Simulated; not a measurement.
# Magnetic state of MnCuPt6 from several starts

Wanted: the moments of MnCuPt6 and the energy of each order that was tried.

Calculated with an electronic-structure code; PBEsol; plane-wave spin-polarised DFT, collinear, default PAW files, self-consistent single point.

This is a report of a sequence of runs, with most program output left out.

In doubt: couplings from runs with rigid moments are approximate, which bears on exchange couplings and what follows from them.

## 1. Set-up

It takes space group Fm-3m (No. 225, cubic). The conventional cell has a = 7.838 Å, b = 7.838 Å, c = 7.838 Å, α = 90.00°, β = 90.00°, γ = 90.00°. Nearest to Mn lie 12 Pt at 2.77 Å. Nearest to Cu lie 12 Pt at 2.77 Å. Nearest to Pt lie 2 Mn at 2.77 Å and 8 Pt at 2.77 Å and 2 Cu at 2.77 Å. Farther neighbours are not listed.

## 2. Order 1, typed as ferro +

The density is converged from the given moments; the state reached depends on that start.

All moments start parallel, the simplest order.

Input file input.yaml:

```yaml
crystal:
  lattice:
    - [0.0, 3.918789, 3.918789]
    - [3.918789, 0.0, 3.918789]
    - [3.918789, 3.918789, 0.0]
  atoms:
    - { symbol: Mn, position: [0.5, 0.5, 0.5], spin: 3.5 }
    - { symbol: Cu, position: [0.0, 0.0, 0.0] }
    - { symbol: Pt, position: [0.5, 0.0, 0.0] }
    - { symbol: Pt, position: [0.0, 0.5, 0.5] }
    - { symbol: Pt, position: [0.0, 0.5, 0.0] }
    - { symbol: Pt, position: [0.5, 0.0, 0.5] }
    - { symbol: Pt, position: [0.0, 0.0, 0.5] }
    - { symbol: Pt, position: [0.5, 0.5, 0.0] }
magnetization:
  spin_polarized: true
kpoints:
  mp_grid: { grid: [8, 8, 8] }
hamiltonian:
  xc: pbesol
scf:
  occupations: { method: fermi_dirac, width: 0.1 }
  lower_state_search: "off"
checkpoint:
  write: ground.run
  compress: false
  write_wavefunctions: false
  write_every: 100000
```

On the command line:

```
$ dft run input.yaml --threads 4 --pin off --max-ram 8192MiB --backend cpu --events-out ev --progress --plain --runs-dir out
```

Run time: 15 s. Hardware: 4 threads of Arm Neoverse V2, shared host; peak memory 0.81 GiB; 61 s of CPU time.

Site moment by atom:

| atom | site moment (μB) |
| --- | --- |
| Mn1 | 3.68 |
| Cu2 | -0.01 |
| Pt3 | 0.06 |
| Pt4 | 0.06 |
| Pt5 | 0.06 |
| Pt6 | 0.06 |
| Pt7 | 0.06 |
| Pt8 | 0.06 |

The run ends ferromagnetic, with moments up to 3.68 μB.

## 3. Start 2: antiferro q=(0,1/2,1/2) +−

Wavevectors q are in fractions of the reciprocal vectors of the first cell as typed.

Opposed moments come next; the k mesh has the same density, so that energies compare.

The cell is doubled to 16 atoms to hold this order.

input.yaml, the sections that differ from step 2:

```yaml
crystal:
  lattice:
    - [0.0, 3.918789, 3.918789]
    - [7.837578, 0.0, 7.837578]
    - [7.837578, 3.918789, 3.918789]
  atoms:
    - { symbol: Mn, position: [0.5, 0.0, 0.5], spin: 3.5 }
    - { symbol: Mn, position: [0.5, 0.5, 0.5], spin: -3.5 }
    - { symbol: Cu, position: [0.0, 0.0, 0.0] }
    - { symbol: Cu, position: [0.0, 0.5, 0.0] }
    - { symbol: Pt, position: [0.5, 0.0, 0.0] }
    - { symbol: Pt, position: [0.5, 0.5, 0.0] }
    - { symbol: Pt, position: [0.0, 0.0, 0.5] }
    - { symbol: Pt, position: [0.0, 0.5, 0.5] }
    - { symbol: Pt, position: [0.0, 0.25, 0.0] }
    - { symbol: Pt, position: [0.0, 0.75, 0.0] }
    - { symbol: Pt, position: [0.5, 0.75, 0.5] }
    - { symbol: Pt, position: [0.5, 0.25, 0.5] }
    - { symbol: Pt, position: [0.0, 0.75, 0.5] }
    - { symbol: Pt, position: [0.0, 0.25, 0.5] }
    - { symbol: Pt, position: [0.5, 0.25, 0.0] }
    - { symbol: Pt, position: [0.5, 0.75, 0.0] }
kpoints:
  mp_grid: { grid: [8, 4, 8] }
# magnetization, hamiltonian, scf, checkpoint: as in step 2
```

The job ended after 40 s (4 threads; peak memory 2.3 GiB).

Site moment by atom:

| atom | site moment (μB) |
| --- | --- |
| Mn1 | 3.72 |
| Mn2 | -3.72 |
| Cu3 | 0.01 |
| Cu4 | -0.01 |
| Pt5 | -0.02 |
| Pt6 | 0.02 |
| Pt7 | 0.02 |
| Pt8 | -0.02 |
| Pt9 | 0.00 |
| Pt10 | 0.00 |
| Pt11 | 0.00 |
| Pt12 | 0.00 |
| Pt13 | 0.00 |
| Pt14 | 0.00 |
| Pt15 | 0.00 |
| Pt16 | 0.00 |

The run ends antiferromagnetic, with moments up to 3.72 μB, 7.01 meV an atom below the first run in free energy.

## 4. Run 3 (antiferro q=(0,0,1/2) +−)

A self-consistent run from these starting moments shows which magnetic state they lead to.

The cell is doubled to 16 atoms to hold this order.

This run holds the same structure in another cell (b 11.084 → 5.542 Å, c 9.599 → 11.084 Å, α 30.0 → 60.0°, β 54.7 → 60.0°).

input.yaml, the sections that differ from step 3:

```yaml
crystal:
  lattice:
    - [0.0, 3.918789, 3.918789]
    - [3.918789, 0.0, 3.918789]
    - [7.837578, 7.837578, 0.0]
  atoms:
    - { symbol: Mn, position: [0.5, 0.5, 0.25], spin: 3.5 }
    - { symbol: Mn, position: [0.5, 0.5, 0.75], spin: -3.5 }
    - { symbol: Cu, position: [0.0, 0.0, 0.0] }
    - { symbol: Cu, position: [0.0, 0.0, 0.5] }
    - { symbol: Pt, position: [0.5, 0.0, 0.0] }
    - { symbol: Pt, position: [0.5, 0.0, 0.5] }
    - { symbol: Pt, position: [0.0, 0.5, 0.25] }
    - { symbol: Pt, position: [0.0, 0.5, 0.75] }
    - { symbol: Pt, position: [0.0, 0.5, 0.0] }
    - { symbol: Pt, position: [0.0, 0.5, 0.5] }
    - { symbol: Pt, position: [0.5, 0.0, 0.25] }
    - { symbol: Pt, position: [0.5, 0.0, 0.75] }
    - { symbol: Pt, position: [0.0, 0.0, 0.25] }
    - { symbol: Pt, position: [0.0, 0.0, 0.75] }
    - { symbol: Pt, position: [0.5, 0.5, 0.0] }
    - { symbol: Pt, position: [0.5, 0.5, 0.5] }
kpoints:
  mp_grid: { grid: [8, 8, 4] }
# magnetization, hamiltonian, scf, checkpoint: as in step 3
```

Run time: 79 s. Hardware: 4 threads; peak memory 2.4 GiB; 5.2 min of CPU time.

Site moment by atom:

| atom | site moment (μB) |
| --- | --- |
| Mn1 | 3.73 |
| Mn2 | -3.73 |
| Cu3 | 0.00 |
| Cu4 | 0.00 |
| Pt5 | 0.00 |
| Pt6 | 0.00 |
| Pt7 | 0.04 |
| Pt8 | -0.04 |
| Pt9 | 0.00 |
| Pt10 | 0.00 |
| Pt11 | 0.04 |
| Pt12 | -0.04 |
| Pt13 | 0.04 |
| Pt14 | -0.04 |
| Pt15 | 0.00 |
| Pt16 | 0.00 |

The run ends antiferromagnetic, with moments up to 3.73 μB, 5.72 meV an atom below the first run in free energy.

## 5. Ranking

Lowest of the starts tried; no proof of the ground state. Ranking, by row:

| typed order | final state | order kept | energy over the lowest (meV an atom) | energy (meV a magnetic atom) | largest moment (μB) | net moment (μB a cell) | atoms |
| --- | --- | --- | --- | --- | --- | --- | --- |
| antiferro q=(0,1/2,1/2) +- | antiferromagnetic | yes | 0 | 0 | 3.716 | 0 | 16 |
| antiferro q=(0,0,1/2) +- | antiferromagnetic | yes | 1.291 | 10.33 | 3.734 | 0 | 16 |
| ferro + | ferromagnetic | yes | 7.015 | 56.12 | 3.684 | 4.042 | 8 |

## 6. Do the couplings give these energies?

Couplings from a run on the lowest state (rigid moments), the nearest shells, then any above a tenth of the largest J:

| pair | distance (Å) | mean J (meV) | range within the shell (meV) |
| --- | --- | --- | --- |
| Mn–Mn | 5.54 | -3.18 | 4.0 |
| Mn–Mn | 7.84 | -0.503 | 0.35 |

With E = −Σ J e·e over ordered pairs, summed pair by pair out to 9.60 Å, the orders cost (meV a magnetic atom):

| typed order | self-consistent | from the couplings |
| --- | --- | --- |
| antiferro q=(0,1/2,1/2) +- | 0.0 | 0.0 |
| antiferro q=(0,0,1/2) +- | 10.3 | 30.5 |
| ferro + | 56.1 | 78.9 |

## 7. Results

```json
{
  "lowest state found": "antiferromagnetic (typed antiferro q=(0,1/2,1/2) +−)",
  "largest site moment in that state": "3.72 μB",
  "net moment a cell in that state": "0 μB",
  "next state": "antiferromagnetic, 10.3 meV a magnetic atom higher"
}
```

**Reading.** Of the runs that finished, the antiferromagnetic state from the start «antiferro q=(0,1/2,1/2) +−» lies lowest, with moments up to 3.72 μB, 10 meV a magnetic atom below the next, another antiferromagnetic state. The moments on Mn change by no more than 2 % between the orders, so they keep their size. A coupling run on the lowest state with moments reads a negative rotation (-1.1 meV a cell at q = (0.10, 0.00, 0.10) of its cell, a point of a coarse mesh), so another order, collinear or not, may lie lower; for orders in the ranking the self-consistent energies outweigh this reading. The couplings rank the orders as the self-consistent runs do; the largest miss is 22.8 meV, on an order at 56.1 meV. These are free energies at a smearing of 0.1 eV; extrapolated to zero width the step to the next state is 6.32 meV a magnetic atom.

What this leaves open: Only free energies at a smearing of 0.1 eV are compared; with states at the Fermi level the differences shift at zero width. Only 3 distinct end states were reached, which is no proof of the ground state: further patterns and wavevectors are not in the ranking. The cell is a computed entry of a database, at its computed volume; whether it is the phase that this substance takes at low temperature was not checked, so the results belong to this structure alone. The program's own search for lower states was off in the run that this rests on.

[Logs and program files are shortened in this print: banners, set-up blocks, solver, clock and traceback lines can be left out without a mark of their own.]

[Logs are printed without paths, hosts, clocks, repeated set-up lines and the standing remarks that a program may print on its own settings, such as how far it seeks lower states.]

[Hosts, paths, dates, database ids (printed as entryN), source tags and the programs' standing remarks are cut or masked in the printed files.]

[Where a cell is said to come from a database of computed structures, the database is the Materials Project.]
